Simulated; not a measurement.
## TlFe2S2: parallel and opposed starts

Aim: find out whether TlFe2S2 carries moments, and which collinear order costs least.

Program: an electronic-structure code. Level of theory: PBEsol with U = 4.5 eV on Fe d; plane-wave spin-polarised DFT, collinear, PAW, self-consistent single point; PAW set soft_1. Results are calculated unless marked as measured.

## (1) The structure

The structure is tetragonal, space group I4/mmm (No. 139). The conventional cell has a = 3.626 Å, b = 3.626 Å, c = 14.529 Å, α = 90.00°, β = 90.00°, γ = 90.00°. Nearest to Tl lie 8 S at 3.34 Å and 4 Tl at 3.63 Å. Nearest to Fe lie 4 S at 2.35 Å and 4 Fe at 2.56 Å. S has 4 Fe at 2.35 Å nearest. Farther neighbours and most contacts between anions are not listed.

## (2) Start 1: ferro ++

The density is converged from the given moments; the state reached depends on that start.

All moments start parallel, the simplest order.

Contents of input.yaml:

```yaml
crystal:
  lattice:
    - [-1.813012, 1.813012, 7.264464]
    - [1.813012, -1.813012, 7.264464]
    - [1.813012, 1.813012, -7.264464]
  atoms:
    - { symbol: Tl, position: [0.0, 0.0, 0.0] }
    - { symbol: Fe, position: [0.75, 0.25, 0.5], spin: 4.0 }
    - { symbol: Fe, position: [0.25, 0.75, 0.5], spin: 4.0 }
    - { symbol: S, position: [0.647283, 0.647283, 0.0] }
    - { symbol: S, position: [0.352717, 0.352717, 0.0] }
magnetization:
  spin_polarized: true
kpoints:
  mp_grid: { grid: [10, 10, 10] }
hamiltonian:
  xc: pbesol
  hubbard:
    sites: [{ species: Fe, l: d, u_eff: 4.5 }]
    projectors: ortho-atomic
  pseudopotentials: { kind: paw, paw: { folder: soft_1 }, xc_functional: pbe }
scf:
  occupations: { method: fermi_dirac, width: 0.05 }
checkpoint:
  write: ground.run
  compress: false
  write_wavefunctions: false
  write_every: 100000
```

Command:

```console
> dft run input.yaml --threads 4 --pin off --max-ram 8192MiB --backend cpu --events-out ev --progress --plain --runs-dir out
```

Numbers of over 12 decimals in the logs are rounded to 6 here.

What it wrote:

```text
basis.fft_grid_basis auto: the FFT boxes are laid along the combinations [[1, 0, 1], [0, 1, 1], [0, 0, 1]] of the cell's own vectors, 3.626, 3.626 and 7.704 Å long. The dense box has 25×25×54 points. Along the cell's own vectors, as sized, it would have 54×54×54, 4.67 times as many. Of the 16 symmetry operations that the crystal satisfies within crystal.symmetry.tolerance (time reversal apart; of a slab, those that k [...]
Engine: dft, aarch64-unknown-linux-gnu
Pseudopotentials: kind: paw
Pseudopotential: Tl, paw, valence charge 13, recommended cutoff 420 eV (normal), soft_1/Tl.paw
Pseudopotential: Fe, paw, valence charge 16, recommended cutoff 420 eV (normal), soft_1/Fe.paw
Pseudopotential: S, paw, valence charge 6, recommended cutoff 420 eV (normal), soft_1/S.paw
Functional definition: PBEsol
  exchange = pbesol_x
  correlation = pbesol_c
Crystal: 5 atoms, lattice volume = 95.514 Å³
Basis set: ecut = 420 eV, 1877 PW (Γ), FFT grids on a1+a3, a2+a3, a3
Bands: 39, of which v1, the nominal top of the filled ones, is band 29 counted from 1 (28 counted from 0)
Symmetry: 16 space group operations
Space group: I4/mmm (ITA 139), of the structure as read, at distance tolerance 4.6e-5 Å
Magnetic group: BNS 139.531 (UNI 1191), of the structure as read, at distance tolerance 4.6e-5 Å
k-points: 102 of 1000
Non-local potential: Tl, projectors of the file, l = 0: 2, l = 1: 2, l = 2: 2, l = 3: 1
Non-local potential: Fe, projectors of the file, l = 0: 3, l = 1: 2, l = 2: 3, l = 3: 1
Non-local potential: S, projectors of the file, l = 0: 2, l = 1: 2, l = 2: 1
PAW form: soft (Blöchl's): semilocal exchange-correlation on the pseudo side does not see the compensation charge
PAW frozen core: Tl, regenerated for the run's functional, and the local potential with it (the file was generated under x = pbe(κ = 0.804, μ = 0.219515), c = pbe(β = 0.066725))
PAW frozen core: Fe, regenerated for the run's functional, and the local potential with it (the file was generated under x = pbe(κ = 0.804, μ = 0.219515), c = pbe(β = 0.066725))
PAW frozen core: S, regenerated for the run's functional, and the local potential with it (the file was generated under x = pbe(κ = 0.804, μ = 0.219515), c = pbe(β = 0.066725))
PAW one-centre angular grid: Tl, 590 points (default); XC on 64 Gauss nodes
PAW one-centre angular grid: Fe, 590 points (default); XC on 64 Gauss nodes
PAW one-centre angular grid: S, 110 points (default); XC on 64 Gauss nodes
Initial density: superposition of atomic densities (chi_scale 0.1, normalization cell, long waves kept (reshape's long-wave potential 0.37 eV rms))
Starting moments: Σ|m| = 8 μB on 2 of 5 sites
Initial wavefunctions: pseudopotential atomic-orbital guess
Functional: x = pbesol(κ = 0.804, μ = 0.123457), c = pbesol(β = 0.046)
iter 1 solved again at ethr=1.55e-3 eV; its pass at ethr=3.10e-3 eV (dr2=8.84e-1 eV) is discarded
SCF iter   1: F=—  HF=-21960.216710 eV  |F-HF|=—  |Δ(HF+E_count)|=         —  Δρ=3.21e-2 (↑2.30e-2 ↓3.21e-2)  dr2=8.84e-1  dr2_m=5.03e-1  M=7.002 μB ∫|m|=7.160 μB  β_m=0.30  ethr=1.55e-3  ⟨swp⟩=1.0  Hψ=44659  notcnv=0
preconditioner: auto → Kerker (q_TF=auto, 2.503 Å⁻¹)  [metal: Δε(μ)=0.004 eV  Ē_g=11.070 eV  σ=0.050 eV  W_gap=0.02  n_scr=24 (ndim 8)  ℏωp=24.3 eV  f_vac=0.000  D(μ)=2.69/eV (n_scr^D=20)]
spin=Collinear: Kerker preconditioning applied to the charge; magnetization (m = ρ↑ − ρ↓) channel mixes plain (no charge-response kernel on spin).
SCF iter   2: F=—  HF=-21960.637481 eV  |F-HF|=—  |Δ(HF+E_count)|=   4.21e-1  Δρ=2.35e-2 (↑1.91e-2 ↓2.35e-2)  dr2=5.07e-1  dr2_m=2.98e-1  M=7.000 μB ∫|m|=7.168 μB  β_m=0.30  ethr=1.55e-3  ⟨swp⟩=2.0  Hψ=10004  notcnv=0
SCF iter   3: F=—  HF=-21960.818760 eV  |F-HF|=—  |Δ(HF+E_count)|=   1.81e-1  Δρ=1.69e-2 (↑1.69e-2 ↓1.21e-2)  dr2=1.10e-1  dr2_m=1.68e-1  M=7.000 μB ∫|m|=7.191 μB  β_m=0.30  ethr=8.89e-4  ⟨swp⟩=2.7  Hψ=15008  notcnv=0  defer=482
SCF iter   4: F=—  HF=-21961.009796 eV  |F-HF|=—  |Δ(HF+E_count)|=   1.91e-1  Δρ=1.62e-2 (↑8.20e-3 ↓1.62e-2)  dr2=8.83e-2  dr2_m=1.24e-1  M=7.000 μB ∫|m|=7.152 μB  β_m=0.30  ethr=1.94e-4  ⟨swp⟩=2.3  Hψ=13610  notcnv=0  defer=627
SCF iter   5: F=—  HF=-21961.135081 eV  |F-HF|=—  |Δ(HF+E_count)|=   1.25e-1  Δρ=1.19e-2 (↑7.67e-3 ↓1.19e-2)  dr2=3.38e-2  dr2_m=7.88e-2  M=7.000 μB ∫|m|=7.158 μB  β_m=0.30  ethr=1.55e-4  ⟨swp⟩=2.0  Hψ=11739  notcnv=0  defer=632
SCF iter   6: F=—  HF=-21961.224967 eV  |F-HF|=—  |Δ(HF+E_count)|=   8.99e-2  Δρ=9.62e-3 (↑9.62e-3 ↓5.28e-3)  dr2=1.54e-2  dr2_m=4.76e-2  M=7.000 μB ∫|m|=7.169 μB  β_m=0.30  ethr=5.94e-5  ⟨swp⟩=2.3  Hψ=13899  notcnv=0  defer=640
SCF iter   7: F=—  HF=-21961.282948 eV  |F-HF|=—  |Δ(HF+E_count)|=   5.80e-2  Δρ=6.38e-3 (↑6.07e-3 ↓6.38e-3)  dr2=1.36e-3  dr2_m=3.35e-2  M=7.000 μB ∫|m|=7.160 μB  β_m=0.30  ethr=2.71e-5  ⟨swp⟩=2.4  Hψ=12403  notcnv=0  defer=641
Mixer restart at iter 7: flushing history
spin-set hold released at iteration 7 (site moments contracting): the magnetisation degrees of freedom join the quasi-Newton model from the next iteration; the mixer history was flushed
SCF iter   8: F=—  HF=-21961.327552 eV  |F-HF|=—  |Δ(HF+E_count)|=   4.46e-2  Δρ=5.99e-3 (↑4.49e-3 ↓5.99e-3)  dr2=2.41e-3  dr2_m=2.35e-2  M=7.000 μB ∫|m|=7.155 μB  β_m=0.44  ethr=2.39e-6  ⟨swp⟩=2.2  Hψ=12821  notcnv=0  defer=638
[...]
SCF 1 converged in 19 iterations: F = -21961.526100 eV  dr2 = 1.87e-8
  greatest PAW one-centre occupation: 1.002 electrons in one spin orbital (limit 2), on the Fe atom at site 2 (counted from 0), in its partial waves of l = 1
Symmetry: 8 space group operations
k-points: 102 of 1000 (time reversal used)
Initial density: read from a saved state, or passed on in memory by an earlier SCF of this step, an earlier step, the calling program or the single point that the run made first
Starting moments: Σ|m| = 8 μB on 2 of 5 sites; this step starts from the density that it was given
Initial wavefunctions: those read from a saved state, or passed on in memory by an earlier step or the calling program
[...]
preconditioner: auto → Kerker (q_TF=auto, 2.503 Å⁻¹)  [metal: Δε(μ)=0.008 eV  Ē_g=10.799 eV  σ=0.050 eV  W_gap=0.04  n_scr=24 (ndim 8)  ℏωp=24.3 eV  f_vac=0.000  D(μ)=2.39/eV (n_scr^D=12)]
spin=Collinear: Kerker preconditioning applied to the charge; magnetization (m = ρ↑ − ρ↓) channel mixes plain (no charge-response kernel on spin).
[...]
SCF 2 converged in 7 iterations: F = -21961.621413 eV  dr2 = 1.30e-9
[...]
preconditioner: auto → Kerker (q_TF=auto, 2.503 Å⁻¹)  [metal: Δε(μ)=0.011 eV  Ē_g=10.806 eV  σ=0.050 eV  W_gap=0.06  n_scr=24 (ndim 8)  ℏωp=24.3 eV  f_vac=0.000  D(μ)=2.06/eV (n_scr^D=12)]
spin=Collinear: Kerker preconditioning applied to the charge; magnetization (m = ρ↑ − ρ↓) channel mixes plain (no charge-response kernel on spin).
[...]
SCF 3 converged in 2 iterations: F = -21961.621413 eV  dr2 = 6.51e-10
Symmetry: 4 space group operations
k-points: 171 of 1000 (time reversal used)
[...]
spin=Collinear: Kerker preconditioning applied to the charge; magnetization (m = ρ↑ − ρ↓) channel mixes plain (no charge-response kernel on spin).
[...]
SCF 4 converged in 8 iterations: F = -21961.691907 eV  dr2 = 8.10e-9
  greatest PAW one-centre occupation: 1.003 electrons in one spin orbital (limit 2), on the Fe atom at site 1 (counted from 0), in its partial waves of l = 1
[...]
preconditioner: auto → Kerker (q_TF=auto, 2.503 Å⁻¹)  [metal: Δε(μ)=0.006 eV  Ē_g=10.826 eV  σ=0.050 eV  W_gap=0.03  n_scr=24 (ndim 8)  ℏωp=24.3 eV  f_vac=0.000  D(μ)=0.79/eV (n_scr^D=2)]
spin=Collinear: Kerker preconditioning applied to the charge; magnetization (m = ρ↑ − ρ↓) channel mixes plain (no charge-response kernel on spin).
[...]
SCF 5 converged in 2 iterations: F = -21961.691907 eV  dr2 = 1.19e-9
k-points: 144 of 1000
iter 1 solved again at ethr=5.77e-11 eV; its pass at ethr=1.75e-6 eV (dr2=3.29e-8 eV) is discarded
SCF iter   1: F=—  HF=-21961.526100 eV  |F-HF|=—  |Δ(HF+E_count)|=         —  Δρ=1.88e-6 (↑1.88e-6 ↓1.51e-6)  dr2=1.86e-8  dr2_m=5.05e-10  M=7.000 μB ∫|m|=7.085 μB  ethr=5.77e-11  ⟨swp⟩=1.1  Hψ=125730  notcnv=0
spin=Collinear: Kerker preconditioning applied to the charge; magnetization (m = ρ↑ − ρ↓) channel mixes plain (no charge-response kernel on spin).
SCF iter   2: F=—  HF=-21961.545634 eV  |F-HF|=—  |Δ(HF+E_count)|=   1.95e-2  Δρ=1.30e-3 (↑1.30e-3 ↓9.24e-4)  dr2=2.64e-3  dr2_m=2.33e-4  M=7.000 μB ∫|m|=7.095 μB  ethr=1.75e-6  ⟨swp⟩=1.5  Hψ=52294  notcnv=0
SCF iter   3: F=—  HF=-21961.546833 eV  |F-HF|=—  |Δ(HF+E_count)|=   1.20e-3  Δρ=3.20e-4 (↑2.51e-4 ↓3.20e-4)  dr2=5.50e-4  dr2_m=8.26e-6  M=7.000 μB ∫|m|=7.099 μB  ethr=1.75e-6  ⟨swp⟩=1.0  Hψ=33115  notcnv=0
SCF iter   4: F=—  HF=-21961.546827 eV  |F-HF|=—  |Δ(HF+E_count)|=   6.52e-6  Δρ=1.02e-4 (↑5.20e-5 ↓1.02e-4)  dr2=6.65e-5  dr2_m=1.03e-6  M=7.000 μB ∫|m|=7.100 μB  ethr=1.09e-6  ⟨swp⟩=1.0  Hψ=23679  notcnv=0
Symmetry: 2 space group operations
k-points: 282 of 1000 (time reversal used)
iter 1 solved again at ethr=2.73e-11 eV; its pass at ethr=1.75e-6 eV (dr2=1.55e-8 eV) is discarded
SCF iter   1: F=—  HF=-21961.691907 eV  |F-HF|=—  |Δ(HF+E_count)|=         —  Δρ=1.39e-6 (↑9.32e-7 ↓1.39e-6)  dr2=1.14e-9  dr2_m=1.01e-9  M=7.000 μB ∫|m|=7.039 μB  ethr=2.73e-11  ⟨swp⟩=1.0  Hψ=248925  notcnv=0
spin=Collinear: Kerker preconditioning applied to the charge; magnetization (m = ρ↑ − ρ↓) channel mixes plain (no charge-response kernel on spin).
SCF iter   2: F=—  HF=-21961.696771 eV  |F-HF|=—  |Δ(HF+E_count)|=   4.86e-3  Δρ=4.08e-3 (↑1.88e-3 ↓4.08e-3)  dr2=3.58e-2  dr2_m=1.34e-3  M=6.999 μB ∫|m|=7.038 μB  ethr=1.75e-6  ⟨swp⟩=1.7  Hψ=95548  notcnv=0
SCF iter   3: F=—  HF=-21961.692675 eV  |F-HF|=—  |Δ(HF+E_count)|=   4.10e-3  Δρ=2.32e-4 (↑1.43e-4 ↓2.32e-4)  dr2=4.11e-4  dr2_m=7.20e-6  M=6.999 μB ∫|m|=7.038 μB  ethr=1.75e-6  ⟨swp⟩=1.0  Hψ=65714  notcnv=0
SCF iter   4: F=—  HF=-21961.692750 eV  |F-HF|=—  |Δ(HF+E_count)|=   7.48e-5  Δρ=2.75e-5 (↑2.04e-5 ↓2.75e-5)  dr2=1.64e-6  dr2_m=1.54e-7  M=6.999 μB ∫|m|=7.038 μB  ethr=7.90e-7  ⟨swp⟩=1.0  Hψ=46264  notcnv=0
an SCF along what the orbitals of the run's state read of its open shells (or to have them read: on a GPU, or by another smearing), with 14 of the crystal's symmetry operations given up (282 k-points in place of 102), reached no lower state that the run goes on to. This is no proof of a minimum
SCF converged after 2 iterations
Magnetization: 6.9996 μB (31.9998 up, 25.0002 down)
Absolute magnetization: 7.0388 μB (∫|ρ↑−ρ↓|, with the PAW one-centre terms)
Spin contamination: 0.0954 ħ² per cell (⟨S²⟩ above its minimum at these occupations)
Per-site moments (μB) at R_I (Å): [(0.037562, 1.377592), (3.007413, 0.968644), (3.133676, 0.968644), (0.130813, 0.968644), (0.130813, 0.968644)]
Free energy (F): -21961.691907 eV
Harris-Foulkes:  -21961.691907 eV  (|F-HF|=1.82e-10)
Internal energy: -21961.685289 eV  (E = F + TS)
E sigma→0 (E₀):  -21961.688598 eV
Entropy (-TS):   -0.006618 eV (-1.324 meV/atom)
Fermi energy:    10.527774 eV
--- Per-component energies (eV) ---
  E_band       = -673.673090
  E_kinetic    = 1135.424661
  E_local      = -8917.996863  (includes V_loc(G=0)·N_el)
  E_nonlocal   = 985.412219
  E_hartree    = 3816.709786
  E_xc         = -579.056699
  E_vxc        = -570.105655  (∫ρ·V_xc dr)
  E_hubbard    = 3.414345  (on-site DFT+U / exact-exchange correction)
  E_vhub       = -23.144156  (the Hubbard potential's part of the band-sum identity)
  E_paw        = -13930.013176  (= ΣΔE_a)
  E_vpaw       = -916.680475  (= ΣTr[D̂ρ^β])
  E_aug_tail   = -0.002082  (compensation charges beyond the density's cutoff)
  E_ewald      = -4476.098116
  E_core_change = 0.520635  (= ΣΔE_core)
  E_smearing   = -0.006618  (= −TS)
  E_closure    = 0.000000  (closes the sum)
  Σ components = -21961.691907   (vs F -21961.691907, Δ=0.00e0)
--- Band table (eV; the first three rows and the last of 342) ---
  k-point 0 ↑: bands = [... 25 lower, 7.3600, 7.7540, 7.9832, 8.0426, 8.5111, 9.9481, 9.9852, 12.4407, ... 6 higher]
  k-point 1 ↑: bands = [... 25 lower, 6.8684, 7.2414, 7.5838, 8.2784, 8.6988, 9.5705, 10.2074, 12.9614, ... 6 higher]
  k-point 2 ↑: bands = [... 25 lower, 6.0981, 6.5961, 6.7286, 8.3983, 8.6757, 8.9266, 10.2272, 13.3533, ... 6 higher]
  k-point 170 ↓: bands = [... 25 lower, 11.0984, 11.4477, 11.6079, 12.4613, 13.2277, 13.8004, 13.9381, 13.9565, ... 6 higher]
Occupation matrices written to <dir>
```

Elapsed: 6.2 min, on 4 threads of Arm Neoverse V2, shared host; peak memory 4.8 GiB.

Site moment by atom:

```tsv
atom	site moment (μB)
Tl1	0.04
Fe2	3.01
Fe3	3.13
S4	0.13
S5	0.13
```

The run ends ferromagnetic, with moments up to 3.13 μB.

## (3) Run 2 (antiferro +−)

Now an order with opposed moments, at the same cutoff and smearing.

To compare like with like, the orbital state of the lowest run so far is carried over.

Contents of input.yaml:

```yaml
crystal:
  lattice:
    - [-1.813012, 1.813012, 7.264464]
    - [1.813012, -1.813012, 7.264464]
    - [1.813012, 1.813012, -7.264464]
  atoms:
    - { symbol: Tl, position: [0.0, 0.0, 0.0] }
    - { symbol: Fe, position: [0.75, 0.25, 0.5], spin: 4.0 }
    - { symbol: Fe, position: [0.25, 0.75, 0.5], spin: -4.0 }
    - { symbol: S, position: [0.647283, 0.647283, 0.0] }
    - { symbol: S, position: [0.352717, 0.352717, 0.0] }
magnetization:
  spin_polarized: true
kpoints:
  mp_grid: { grid: [10, 10, 10] }
hamiltonian:
  xc: pbesol
  hubbard:
    occupation_matrices:
      a1_more:
        matrix:
          - [0.984, 0.0, 0.0, 0.0, 0.0027]
          - [0.0, 0.9829, -0.0007, 0.0, 0.0]
          - [0.0, -0.0007, 0.9829, 0.0, 0.0]
          - [0.0, 0.0, 0.0, 0.9864, 0.0]
          - [0.0027, 0.0, 0.0, 0.0, 0.9793]
      a1_less:
        matrix:
          - [0.7341, 0.0, 0.0, 0.0, -0.1551]
          - [0.0, 0.1242, -0.0017, 0.0, 0.0]
          - [0.0, -0.0017, 0.1242, 0.0, 0.0]
          - [0.0, 0.0, 0.0, 0.0985, 0.0]
          - [-0.1551, 0.0, 0.0, 0.0, 0.7097]
      a2_more:
        matrix:
          - [0.9899, 0.0, 0.0, 0.0, -0.0022]
          - [0.0, 0.985, -0.0006, 0.0, 0.0]
          - [0.0, -0.0006, 0.985, 0.0, 0.0]
          - [0.0, 0.0, 0.0, 0.9884, 0.0]
          - [-0.0022, 0.0, 0.0, 0.0, 0.9826]
      a2_less:
        matrix:
          - [0.2359, 0.0, 0.0, 0.0, 0.2819]
          - [0.0, 0.3441, 0.1954, 0.0, 0.0]
          - [0.0, 0.1954, 0.3441, 0.0, 0.0]
          - [0.0, 0.0, 0.0, 0.0967, 0.0]
          - [0.2819, 0.0, 0.0, 0.0, 0.6633]
    sites:
      - { site: 1, l: d, u_eff: 4.5, starting_ns: [{ spin: up, occupation_matrix: a1_more }, { spin: down, occupation_matrix: a1_less }] }
      - { site: 2, l: d, u_eff: 4.5, starting_ns: [{ spin: up, occupation_matrix: a2_less }, { spin: down, occupation_matrix: a2_more }] }
    projectors: ortho-atomic
  pseudopotentials: { kind: paw, paw: { folder: soft_1 }, xc_functional: pbe }
scf:
  occupations: { method: fermi_dirac, width: 0.05 }
  lower_state_search: "off"
checkpoint:
  write: ground.run
  compress: false
  write_wavefunctions: false
  write_every: 100000
```

What it wrote:

```text
Warning: crystal.symmetry: narrowed to the stabiliser of the occupation matrices — unitary ops 8 → 4, anti-unitary 8 → 0; lowered by the specified shells (site 1, l: d), (site 2, l: d); largest admitted image defect 8.9e-16, smallest excluded 5.0e-1 — at a splitting's scale: the group the occupation matrices' own texture admits
[...]
Crystal: 5 atoms, lattice volume = 95.514 Å³
Basis set: ecut = 420 eV, 1877 PW (Γ), FFT grids on a1+a3, a2+a3, a3
Bands: 39, of which v1, the nominal top of the filled ones, is band 29 counted from 1 (28 counted from 0)
Symmetry: 4 space group operations
k-points: 171 of 1000 (time reversal used)
[...]
Starting moments: Σ|m| = 8 μB on 2 of 5 sites
[...]
SCF iter   1: F=—  HF=-21961.187140 eV  |F-HF|=—  |Δ(HF+E_count)|=         —  Δρ=7.11e-2 (↑4.82e-2 ↓7.11e-2)  dr2=3.70e0  dr2_m=2.21e0  M=-0.536 μB ∫|m|=6.328 μB  β_m=0.30  ethr=3.10e-3  ⟨swp⟩=6.9  Hψ=58720  notcnv=0  defer=39
[...]
SCF iter  35: F=-21961.792047 eV  HF=-21961.792047 eV  |F-HF|=7.65e-9  |Δ(HF+E_count)|=   2.09e-7  Δρ=5.58e-6 (↑5.58e-6 ↓1.23e-6)  dr2=1.79e-8  dr2_m=8.04e-9  M=-0.999 μB ∫|m|=6.304 μB  ethr=1.75e-10  ⟨swp⟩=2.8  Hψ=28036  notcnv=0
WARN: hamiltonian.hubbard: on 1 of 4 specified blocks the occupation matrix of this SCF's result fails the test of the specified filling. At site 2 ↑ (sites count from 0 in the list of atoms of the cell that this SCF solves) the least filled combination of the orbitals specified full has occupation 0.391, and the fullest combination of the orbitals specified empty has occupation 0.810; the filling counts as kept wher [...]
SCF 1 converged in 35 iterations: F = -21961.792047 eV  dr2 = 1.79e-8
[...]
SCF converged after 35 iterations
Magnetization: -0.9989 μB (28.0005 up, 28.9995 down)
Absolute magnetization: 6.3001 μB (∫|ρ↑−ρ↓|, with the PAW one-centre terms)
[...]
Per-site moments (μB) at R_I (Å): [(-0.021570, 1.377592), (2.392625, 0.968644), (-3.179096, 0.968644), (-0.073965, 0.968644), (-0.073965, 0.968644)]
Free energy (F): -21961.792047 eV
[...]
Internal energy: -21961.791738 eV  (E = F + TS)
E sigma→0 (E₀):  -21961.791893 eV
Entropy (-TS):   -0.000309 eV (-0.062 meV/atom)
Fermi energy:    10.449592 eV
[...]
--- Specified on-site occupations, and those of the state reported ---
  electrons in the specified blocks: 13.3212 specified, 13.4177 found
  site 2 (l=d) ↑: largest change of an orbital's occupation 0.7779; electrons 1.6841 specified, 1.6198 found; spectral distance 0.3251
  site 1 (l=d) ↓: largest change of an orbital's occupation 0.3670; electrons 1.7907 specified, 2.1460 found; spectral distance 0.3675
[...]
Occupation matrices written to <dir>
```

It took 81 s on 4 threads; peak memory 1.2 GiB.

Site moment by atom:

```tsv
atom	site moment (μB)
Tl1	-0.02
Fe2	2.39
Fe3	-3.18
S4	-0.07
S5	-0.07
```

The program warns that the typed orbital occupations were not kept in this run.

The run ends ferrimagnetic, with moments up to 3.18 μB, 20.0 meV an atom below the first run in free energy.

(Continued in part 2 of 2.)

[Logs and program files are shortened in this print: banners, set-up blocks, solver, clock and traceback lines can be left out without a mark of their own.]

[Logs are printed without paths, hosts, clocks, repeated set-up lines and the standing remarks that a program may print on its own settings, such as how far it seeks lower states.]

[Hosts, paths, dates, database ids (printed as entryN), source tags and the programs' standing remarks are cut or masked in the printed files.]

[Where a cell is said to come from a database of computed structures, the database is the Materials Project.]
